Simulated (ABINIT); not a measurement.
Selenium (P3_121, 3 atoms a cell), treated twice.

The structure is trigonal, space group P3_121 (No. 152). The conventional cell has a = 4.366 Å, b = 4.366 Å, c = 4.954 Å, α = 90.00°, β = 90.00°, γ = 120.00°. Nearest to Se lie 2 Se at 2.37 Å.

```xyz
3
Lattice="4.3662 0.0000 0.0000 -2.1831 3.7812 0.0000 0.0000 0.0000 4.9536" Properties=species:S:1:pos:R:3 pbc="T T T"
Se    0.9841    0.0000    1.6512
Se   -0.4921    0.8523    3.3024
Se    1.6910    2.9289    0.0000
```

The cell and positions come from the Crystallography Open Database and are kept as given unless a step says otherwise.

The first (ABINIT, G0W0 on PBE, norm-conserving files, 3×3×2 mesh, 135 bands, screening to 130.6 eV, Godby-Needs plasmon pole) moved the gap on the mesh from 1.26 eV to 1.91 eV.

Q: What gap does the second give (ABINIT, evGW on PBE, norm-conserving files, 3×3×2 mesh, 135 bands, screening to 130.6 eV, Godby-Needs plasmon pole, carried to self-consistency)?

2.16 eV, that is +0.24 eV from the first. Updating W too weakens the screening and widens the gap further.

A denser mesh or path gives a starting gap of 1.03 eV: the GW mesh misses a band edge, so its gaps are not the fundamental one.

The 3×3×2 mesh is coarse for this cell, which bears on the long-range parts of exchange and screening.

Wall times in the study that this comes from, which may hold more runs than are used here (ABINIT, PBE, Se, 3 atoms, cutoff 48 Ha), on shared hosts:

| run | k-mesh | bands | screening cutoff | frequencies | hardware | runs | wall time |
| --- | --- | --- | --- | --- | --- | --- | --- |
| SCF | 3×3×4 | – | – | – | 8 MPI ranks of AMD EPYC 7B13 (Zen 3) | 1 | 28 s |
| states at fixed density | 3×3×2 | 147 | – | – | 6 MPI ranks of AMD EPYC 7B13 (Zen 3) | 1 | 42 s |
| screening | 3×3×2 | 135 | 4.8 Ha | plasmon pole | 8 MPI ranks of AMD EPYC 7B13 (Zen 3) | 1 | 55 s |
| G0W0 self-energy | 3×3×2 | 135 | 4.8 Ha | plasmon pole | 8 MPI ranks of AMD EPYC 7B13 (Zen 3) | 1 | 8.8 s |
| screening, one cycle | 3×3×2 | 135 | 4.8 Ha | plasmon pole | 8 MPI ranks of AMD EPYC 7B13 (Zen 3) | 6 | 14 to 44 s each |
| evGW self-energy, one cycle | 3×3×2 | 135 | 4.8 Ha | plasmon pole | 8 MPI ranks of AMD EPYC 7B13 (Zen 3) | 3 | 49 s each |

Each time is that of one step. Some steps read the files of earlier runs, which need not all be listed here.

[Paths, hosts, dates, memory and timing lines, banners, echoed tables and standing remarks are left out of the program output.]

[Logs are printed without paths, hosts, clocks, repeated set-up lines and the standing remarks that a program may print on its own settings, such as how far it seeks lower states.]

[Runs of the session that timed out or met a known fault of the program may be left out.]

[Hosts, paths, dates, database ids (printed as entryN), source tags and the programs' standing remarks are cut or masked in the printed files.]

[G0W0 gaps are taken among the corrected bands and points alone; a level outside them can change the order at an edge.]

[Where the unnamed code stands beside ABINIT at settings called matched, ABINIT's density can come from a denser mesh and the files from another edition; pairs whose starting gaps differed by over 0.03 eV were left out, so agreement reads better than it is.]
